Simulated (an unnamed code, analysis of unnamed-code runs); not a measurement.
# V_F (+1) in a 54-atom cell of NaF (Fm-3m)

How does the lattice of NaF (Fm-3m) respond to V_F at charge +1, and which states lie at the filling edge? The model is a cell of 54 host atoms with 1 F taken out.

Calculated with the unnamed code; plane-wave PAW DFT, PBEsol; relaxation and single points of a defect supercell at fixed charge in a uniform background.

## Step 1: The structure

The cell holds 53 atoms: 27 Na and 26 F. Cell: a = 9.817 Å, b = 9.817 Å, c = 9.817 Å, α = 60.0°, β = 60.0°, γ = 60.0°. It derives from NaF (space group Fm-3m). Nearest the centre at fractional (0.500, 0.500, 0.500): Na46 at 2.31 Å, Na50 at 2.31 Å, Na34 at 2.31 Å, Na44 at 2.31 Å, Na28 at 2.31 Å, Na32 at 2.31 Å, F29 at 3.27 Å, F24 at 3.27 Å. The cell carries charge +1.

The host's dielectric constants go in as inputs: 1.89 for the electrons alone, 5.29 with the ions, from a response run on this crystal (DFPT, PBEsol) at that run's own cell.

The cell's shortest repeat is 9.8 Å.

## Step 2: Relaxation, PBEsol

Each atom starts 0.05 Å or so off its site in a random direction: a symmetric start keeps its symmetry, and would miss off-centre moves and Jahn–Teller distortions. Forces are taken at the zone centre alone. The cell holds 1 electron fewer than the neutral one, with a uniform background that keeps it neutral on the whole.

Contents of qp1.relax_smeared/input.yaml:

```yaml
crystal:
  lattice:
    - [0.0, 6.94172331, 6.94172331]
    - [6.94172331, 0.0, 6.94172331]
    - [6.94172331, 6.94172331, 0.0]
  atoms:
    - { symbol: Na, position: [0.0, 0.0, 0.0] }
    - { symbol: F, position: [0.16666667, 0.16666667, 0.16666667] }
    - { symbol: Na, position: [0.0, 0.0, 0.33333333] }
    - { symbol: F, position: [0.16666667, 0.16666667, 0.5] }
    - { symbol: Na, position: [0.0, 0.0, 0.66666667] }
    - { symbol: F, position: [0.16666667, 0.16666667, 0.83333333] }
    - { symbol: Na, position: [0.0, 0.33333333, 0.0] }
    - { symbol: F, position: [0.16666667, 0.5, 0.16666667] }
    - { symbol: Na, position: [0.0, 0.33333333, 0.33333333] }
    - { symbol: F, position: [0.16666667, 0.5, 0.5] }
    - { symbol: Na, position: [0.0, 0.33333333, 0.66666667] }
    - { symbol: F, position: [0.16666667, 0.5, 0.83333333] }
    - { symbol: Na, position: [0.0, 0.66666667, 0.0] }
    - { symbol: F, position: [0.16666667, 0.83333333, 0.16666667] }
    - { symbol: Na, position: [0.0, 0.66666667, 0.33333333] }
    - { symbol: F, position: [0.16666667, 0.83333333, 0.5] }
    - { symbol: Na, position: [0.0, 0.66666667, 0.66666667] }
    - { symbol: F, position: [0.16666667, 0.83333333, 0.83333333] }
    - { symbol: Na, position: [0.33333333, 0.0, 0.0] }
    - { symbol: F, position: [0.5, 0.16666667, 0.16666667] }
    - { symbol: Na, position: [0.33333333, 0.0, 0.33333333] }
    - { symbol: F, position: [0.5, 0.16666667, 0.5] }
    - { symbol: Na, position: [0.33333333, 0.0, 0.66666667] }
    - { symbol: F, position: [0.5, 0.16666667, 0.83333333] }
    - { symbol: Na, position: [0.33333333, 0.33333333, 0.0] }
    - { symbol: F, position: [0.5, 0.5, 0.16666667] }
    - { symbol: Na, position: [0.33333333, 0.33333333, 0.33333333] }
    - { symbol: Na, position: [0.33333333, 0.33333333, 0.66666667] }
    - { symbol: F, position: [0.5, 0.5, 0.83333333] }
    - { symbol: Na, position: [0.33333333, 0.66666667, 0.0] }
    - { symbol: F, position: [0.5, 0.83333333, 0.16666667] }
    - { symbol: Na, position: [0.33333333, 0.66666667, 0.33333333] }
    - { symbol: F, position: [0.5, 0.83333333, 0.5] }
    - { symbol: Na, position: [0.33333333, 0.66666667, 0.66666667] }
    - { symbol: F, position: [0.5, 0.83333333, 0.83333333] }
    - { symbol: Na, position: [0.66666667, 0.0, 0.0] }
    - { symbol: F, position: [0.83333333, 0.16666667, 0.16666667] }
    - { symbol: Na, position: [0.66666667, 0.0, 0.33333333] }
    - { symbol: F, position: [0.83333333, 0.16666667, 0.5] }
    - { symbol: Na, position: [0.66666667, 0.0, 0.66666667] }
    - { symbol: F, position: [0.83333333, 0.16666667, 0.83333333] }
    - { symbol: Na, position: [0.66666667, 0.33333333, 0.0] }
    - { symbol: F, position: [0.83333333, 0.5, 0.16666667] }
    - { symbol: Na, position: [0.66666667, 0.33333333, 0.33333333] }
    - { symbol: F, position: [0.83333333, 0.5, 0.5] }
    - { symbol: Na, position: [0.66666667, 0.33333333, 0.66666667] }
    - { symbol: F, position: [0.83333333, 0.5, 0.83333333] }
    - { symbol: Na, position: [0.66666667, 0.66666667, 0.0] }
    - { symbol: F, position: [0.83333333, 0.83333333, 0.16666667] }
    - { symbol: Na, position: [0.66666667, 0.66666667, 0.33333333] }
    - { symbol: F, position: [0.83333333, 0.83333333, 0.5] }
    - { symbol: Na, position: [0.66666667, 0.66666667, 0.66666667] }
    - { symbol: F, position: [0.83333333, 0.83333333, 0.83333333] }
  host:
    repeats: [3, 3, 3]
    atoms:
      - { symbol: Na, position: [0.0, 0.0, 0.0] }
      - { symbol: F, position: [0.5, 0.5, 0.5] }
total_charge: 1
basis:
  ecutwfc: 420
  xc_grid: 2
hamiltonian:
  xc: pbesol
  pseudopotentials: { kind: paw, paw: { folder: soft_1 }, xc_functional: pbe }
kpoints:
  mp_grid: { grid: [1, 1, 1] }
scf:
  occupations: { method: fermi_dirac, width: 0.01 }
  max_iter: 80
output:
  forces: true
  charged_corrections:
    epsilon: 1.89
    static_epsilon: 5.29
    defect_position: [0.5, 0.5, 0.5]
relax:
  f_tol: 0.01
  max_steps: 80
  random_displacement: { amplitude: 0.05, seed: 2498 }
checkpoint:
  write: "../qp1.relax_smeared.run"
  compress: false
  write_wavefunctions: true
  write_every: 100000
```

The run is started by

```bash
dft run input.yaml --threads 4 --pin off --max-ram 7536MiB --backend cpu --events-out ev --progress --plain --runs-dir out
```

Numbers of over 12 decimals in the logs are rounded to 6 here.

The log of the run:

```text
[... repeated set-up lines and file paths are left out, and long positions are rounded to six places ...]
Engine: dft, aarch64-unknown-linux-gnu
Pseudopotentials: kind: paw
Pseudopotential: Na, paw, valence charge 9, recommended cutoff 420 eV (normal), soft_1/Na.paw
Pseudopotential: F, paw, valence charge 7, recommended cutoff 420 eV (normal), soft_1/F.paw
Functional definition: PBEsol
  exchange = pbesol_x
  correlation = pbesol_c
Crystal: 53 atoms, lattice volume = 669.009 Å³
Basis set: ecut = 420 eV, 13107 PW (Γ), exchange–correlation on 144×144×144 points (8 copies of the dense FFT grid, shifted against one another)
Bands: 265, of which v1, the nominal top of the filled ones, is band 212 counted from 1 (211 counted from 0)
Symmetry: 1 space group operations
k-points: 1
Non-local potential: Na, projectors of the file, l = 0: 3, l = 1: 2, l = 2: 1
Non-local potential: F, projectors of the file, l = 0: 2, l = 1: 2, l = 2: 1
PAW form: soft (Blöchl's): semilocal exchange-correlation on the pseudo side does not see the compensation charge
PAW frozen core: Na, regenerated for the run's functional, and the local potential with it (the file was generated under x = pbe(κ = 0.804, μ = 0.219515), c = pbe(β = 0.066725))
PAW frozen core: F, regenerated for the run's functional, and the local potential with it (the file was generated under x = pbe(κ = 0.804, μ = 0.219515), c = pbe(β = 0.066725))
PAW one-centre angular grid: Na, 110 points (default); XC on 64 Gauss nodes
PAW one-centre angular grid: F, 110 points (default); XC on 64 Gauss nodes
Initial density: superposition of atomic densities (chi_scale 0.1, normalization cell, long waves kept (reshape's long-wave potential 0.40 eV rms))
Initial wavefunctions: pseudopotential atomic-orbital guess
Functional: x = pbesol(κ = 0.804, μ = 0.123457), c = pbesol(β = 0.046)
SCF iter   1: F=—  HF=-60806.682289 eV  |F-HF|=—  |Δ(HF+E_count)|=         —  Δρ=2.13e-1  dr2=2.18e2  ethr=3.10e-3  ⟨swp⟩=6.0  Hψ=986  notcnv=0
preconditioner: auto → Resta (q_TF=auto, 2.529 Å⁻¹)  ε∞=3.1  [insulator: Δε(μ)=0.782 eV  Ē_g=14.272 eV  σ=0.010 eV  W_gap=1.00  n_scr=168 (ndim 8)  ℏωp=20.7 eV  f_vac=0.000  D(μ)=0.00/eV (n_scr^D=0)  ε∞_Penn≈3.1]
SCF iter   2: F=—  HF=-60741.973901 eV  |F-HF|=—  |Δ(HF+E_count)|=    6.47e1  Δρ=6.17e-2  dr2=2.77e1  ethr=3.10e-3  ⟨swp⟩=3.0  Hψ=527  notcnv=0  defer=48
SCF iter   3: F=—  HF=-60732.657992 eV  |F-HF|=—  |Δ(HF+E_count)|=    9.32e0  Δρ=1.74e-2  dr2=2.44e0  ethr=3.10e-3  ⟨swp⟩=3.0  Hψ=498  notcnv=0  defer=48
SCF iter   4: F=—  HF=-60731.879294 eV  |F-HF|=—  |Δ(HF+E_count)|=   7.79e-1  Δρ=4.06e-3  dr2=8.57e-2  ethr=5.75e-4  ⟨swp⟩=3.0  Hψ=303  notcnv=0  defer=48
SCF iter   5: F=—  HF=-60731.891688 eV  |F-HF|=—  |Δ(HF+E_count)|=   1.24e-2  Δρ=1.46e-3  dr2=1.15e-2  ethr=2.02e-5  ⟨swp⟩=3.0  Hψ=613  notcnv=0  defer=48
SCF iter   6: F=—  HF=-60731.902955 eV  |F-HF|=—  |Δ(HF+E_count)|=   1.13e-2  Δρ=2.55e-4  dr2=9.13e-4  ethr=2.70e-6  ⟨swp⟩=3.0  Hψ=410  notcnv=0  defer=48
SCF iter   7: F=—  HF=-60731.904896 eV  |F-HF|=—  |Δ(HF+E_count)|=   1.94e-3  Δρ=1.05e-4  dr2=1.21e-4  ethr=2.15e-7  ⟨swp⟩=3.0  Hψ=455  notcnv=0  defer=48
SCF iter   8: F=—  HF=-60731.904994 eV  |F-HF|=—  |Δ(HF+E_count)|=   9.78e-5  Δρ=4.95e-5  dr2=1.55e-5  ethr=2.85e-8  ⟨swp⟩=2.0  Hψ=434  notcnv=0  defer=48
SCF iter   9: F=-60731.905010 eV  HF=-60731.905009 eV  |F-HF|=1.64e-6  |Δ(HF+E_count)|=   1.49e-5  Δρ=1.21e-5  dr2=1.07e-6  ethr=5.90e-10  ⟨swp⟩=5.0  Hψ=906  notcnv=0
SCF 1 converged in 9 iterations: F = -60731.905010 eV  dr2 = 1.07e-6
  greatest PAW one-centre occupation: 0.999 electrons in one spin orbital (limit 2), on the Na atom at site 4 (counted from 0), in its partial waves of l = 0
relax step   1: F+E_penalty+E_count = -60731.90501037 eV  Δ(F+E_penalty+E_count) = +0.000e0 eV  max|allowed force component| = 1.271e0 eV/Å  Δτ_max = 0.0000 Å  (9 SCF iters, dr2 threshold 2.50e-6 eV, accepted)
[... the SCF cycles and remarks between the steps are left out from here to the last step ...]
relax step   2: F+E_penalty+E_count = -60732.76492957 eV  Δ(F+E_penalty+E_count) = -8.599e-1 eV  max|allowed force component| = 3.377e-1 eV/Å  Δτ_max = 0.1934 Å  (6 SCF iters, dr2 threshold 1.00e-4 eV, accepted)
relax step   3: F+E_penalty+E_count = -60732.92202097 eV  Δ(F+E_penalty+E_count) = -1.571e-1 eV  max|allowed force component| = 2.163e-2 eV/Å  Δτ_max = 0.0702 Å  (6 SCF iters, dr2 threshold 7.13e-6 eV, accepted)
SCF iter   1: F=—  HF=-60732.923615 eV  |F-HF|=—  |Δ(HF+E_count)|=         —  Δρ=9.12e-4  dr2=2.95e-3  ethr=6.23e-6  ⟨swp⟩=6.0  Hψ=575  notcnv=0  defer=44
SCF iter   2: F=—  HF=-60732.922649 eV  |F-HF|=—  |Δ(HF+E_count)|=   9.66e-4  Δρ=4.74e-4  dr2=8.33e-4  ethr=6.97e-7  ⟨swp⟩=1.0  Hψ=305  notcnv=0  defer=44
SCF iter   3: F=—  HF=-60732.922274 eV  |F-HF|=—  |Δ(HF+E_count)|=   3.75e-4  Δρ=7.64e-5  dr2=2.52e-5  ethr=1.97e-7  ⟨swp⟩=2.0  Hψ=410  notcnv=0  defer=44
SCF iter   4: F=—  HF=-60732.923146 eV  |F-HF|=—  |Δ(HF+E_count)|=   8.71e-4  Δρ=3.01e-5  dr2=3.76e-6  ethr=5.94e-9  ⟨swp⟩=2.0  Hψ=406  notcnv=0  defer=44
SCF iter   5: F=—  HF=-60732.923145 eV  |F-HF|=—  |Δ(HF+E_count)|=   2.73e-7  Δρ=9.30e-6  dr2=4.92e-7  ethr=8.86e-10  ⟨swp⟩=2.0  Hψ=318  notcnv=0  defer=44
SCF iter   6: F=—  HF=-60732.923145 eV  |F-HF|=—  |Δ(HF+E_count)|=   1.06e-8  Δρ=5.15e-6  dr2=1.17e-7  ethr=2.36e-11  ⟨swp⟩=4.0  Hψ=771  notcnv=0
SCF iter   7: F=-60732.923145 eV  HF=-60732.923145 eV  |F-HF|=4.34e-9  |Δ(HF+E_count)|=   1.71e-8  Δρ=7.49e-7  dr2=3.32e-9  ethr=2.36e-11  ⟨swp⟩=3.0  Hψ=666  notcnv=0
SCF 4 converged in 7 iterations: F = -60732.923145 eV  dr2 = 3.32e-9
relax step   4: F+E_penalty+E_count = -60732.92314531 eV  Δ(F+E_penalty+E_count) = -1.124e-3 eV  max|allowed force component| = 9.284e-4 eV/Å  Δτ_max = 0.0057 Å  (7 SCF iters, accepted)
NSCF: frozen V_eff on 1 k-points
the band table was solved once a step of the walk had ended and its energy, with any forces and stress, was formed, with the checks that follow a solve (947 applications of the Hamiltonian). They found nothing against the state; [...]
SCF converged after 7 iterations
Free energy (F): -60732.923145 eV
Harris-Foulkes:  -60732.923145 eV  (|F-HF|=4.34e-9)
Internal energy: -60732.923145 eV  (E = F + TS)
E sigma→0 (E₀):  -60732.923145 eV
Fermi energy:    3.649427 eV
--- Per-component energies (eV) ---
  E_band       = -6303.222294
  E_kinetic    = 8223.119199
  E_local      = -50318.672768  (includes V_loc(G=0)·N_el)
  E_nonlocal   = 9802.603997
  E_hartree    = 17176.339100
  E_xc         = -2979.439995
  E_vxc        = -3848.182809  (∫ρ·V_xc dr)
  E_paw        = -12798.929989  (= ΣΔE_a)
  E_vpaw       = -4514.784805  (= ΣTr[D̂ρ^β])
  E_aug_tail   = 0.019474  (compensation charges beyond the density's cutoff)
  E_ewald      = -29840.542406
  E_core_change = 2.580242  (= ΣΔE_core)
  E_smearing   = -0.000000  (= −TS)
  E_closure    = 0.000000  (closes the sum)
  E_deformation_potential = 12.747665  (in the stress; not in F)
  Σ components = -60732.923145   (vs F -60732.923145, Δ=0.00e0)
--- Forces (eV/Å), atoms counted from 1 ---
  atom   1  Na    -0.00019437    -0.00010269     0.00007856
  atom   2  F      0.00012765    -0.00019807     0.00005545
  [... 7 atoms left out ...]
  atom  10  F      0.00009047     0.00015184     0.00037950
  [... 1 atom left out ...]
  atom  12  F      0.00031006    -0.00007874    -0.00013318
  [... 3 atoms left out ...]
  atom  16  F      0.00003828    -0.00015219    -0.00019993
  [... 9 atoms left out ...]
  atom  26  F      0.00063577     0.00041597    -0.00023222
  [... 1 atom left out ...]
  atom  28  Na     0.00010794    -0.00011165     0.00035938
  [... 3 atoms left out ...]
  atom  32  Na    -0.00004316     0.00008298    -0.00010182
  [... 1 atom left out ...]
  atom  34  Na     0.00024682    -0.00029752    -0.00092816
  [... 9 atoms left out ...]
  atom  44  Na    -0.00007876     0.00024292     0.00011124
  [... 1 atom left out ...]
  atom  46  Na    -0.00034520    -0.00015373     0.00045048
  [... 3 atoms left out ...]
  atom  50  Na     0.00012652    -0.00000119     0.00018767
  [... 3 atoms left out ...]
  max |Σ_I F_I| component: 1.18e-5 eV/Å
--- Charged-cell corrections in eV (Makov–Payne, q = +1.000 e, ε = 5.290) ---
  F (periodic)     = -60732.923145  (uncorrected; the corrections below are reported, never added to it)
  E_corr1          = +0.449464  (monopole, q²α_M/2εL)
  F Makov-Payne    = -60732.473681  (F + E_corr1; no measured alignment; for a localised charge, not one spread in a band: unchecked)
  no potential alignment in this run, which stands beside a crystal: run the host's input off dft write-host-input, and read the two finished runs by dft place-levels (neither reads a slab, a wire or a sheet, whose cell leaves a vacuum)
--- Band table (eV) ---
  k-point 0: bands = ["-46.1940", "-46.1924", "-46.1922", "-46.1920", [... 257 left out ...] "14.8572", "14.8572", "14.8573", "15.0451"]
--- Relaxed structure (4 steps of the walk, 4 accepted, 0 SCFs on fresh bases) ---
  F+E_penalty+E_count = -60732.92314531 eV   max|allowed force component| = 9.284e-4 eV/Å
  atoms:
    - { symbol: Na, position: [-0.000170, 0.000401, 0.000373] }
    - { symbol: F, position: [0.166268, 0.166825, 0.166800] }
    [... 7 atoms left out ...]
    - { symbol: F, position: [0.173527, 0.500396, 0.500357] }
    [... 1 atom left out ...]
    - { symbol: F, position: [0.173579, 0.500412, 0.826615] }
    [... 3 atoms left out ...]
    - { symbol: F, position: [0.173571, 0.826694, 0.500351] }
    [... 9 atoms left out ...]
    - { symbol: F, position: [0.499839, 0.500415, 0.174026] }
    [... 1 atom left out ...]
    - { symbol: Na, position: [0.319644, 0.320218, 0.680550] }
    [... 3 atoms left out ...]
    - { symbol: Na, position: [0.319660, 0.680564, 0.320193] }
    [... 1 atom left out ...]
    - { symbol: Na, position: [0.319713, 0.680606, 0.680495] }
    [... 9 atoms left out ...]
    - { symbol: Na, position: [0.679993, 0.320255, 0.320172] }
    [... 1 atom left out ...]
    - { symbol: Na, position: [0.679973, 0.320225, 0.680570] }
    [... 3 atoms left out ...]
    - { symbol: Na, position: [0.680016, 0.680568, 0.320193] }
    [... 3 atoms left out ...]
```

Wall time 18 s (4 threads of Arm Neoverse V2, shared host); peak memory 0.9 GiB.

Relaxation path:

```
step  energy less that of the first step (eV)  largest force component (eV/Å)
   1                                   0.0000                          1.2707
   2                                  -0.8599                          0.3377
   3                                  -1.0170                          0.0216
   4                                  -1.0181                          0.0009
```

The atoms that moved most (Å, from the sites as typed, ahead of the random displacement, the mean shift of all atoms taken out):

```
atom      dx      dy      dz  length
Na28   0.000   0.000  -0.188   0.188
Na46   0.000   0.188   0.000   0.188
Na44  -0.187   0.000   0.000   0.187
Na32   0.000  -0.187   0.000   0.187
Na50   0.000   0.000   0.187   0.187
Na34   0.187   0.000   0.001   0.187
 F31   0.000   0.049  -0.049   0.070
 F12  -0.049   0.000   0.049   0.069
```

The largest force component ends at 0.0009 eV/Å, within the tolerance of 0.01 eV/Å. The energy fell by 1.02 eV, counted from the randomly displaced start.

Neighbours of the ideal centre at the end:

```
atom  distance (Å)
Na44         2.496
Na28         2.500
Na32         2.500
Na46         2.503
Na50         2.503
Na34         2.507
 F22         3.198
 F26         3.199
 F39         3.200
 F43         3.201
 F10         3.201
 F31         3.203
 F24         3.203
 F45         3.205
 F12         3.205
 F16         3.206
```

[end of part 1 of 2]

[Logs are printed without paths, hosts, clocks, repeated set-up lines and the standing remarks that a program may print on its own settings, such as how far it seeks lower states.]

[Hosts, paths, dates, database ids (printed as entryN), source tags and the programs' standing remarks are cut or masked in the printed files.]

[A defect's name tells the site on which it was built; relaxed atoms can leave that site.]

[For some hosts the program warned that the k-mesh of the response run may be too coarse for force constants and the static dielectric constant; such warnings are not shown here.]
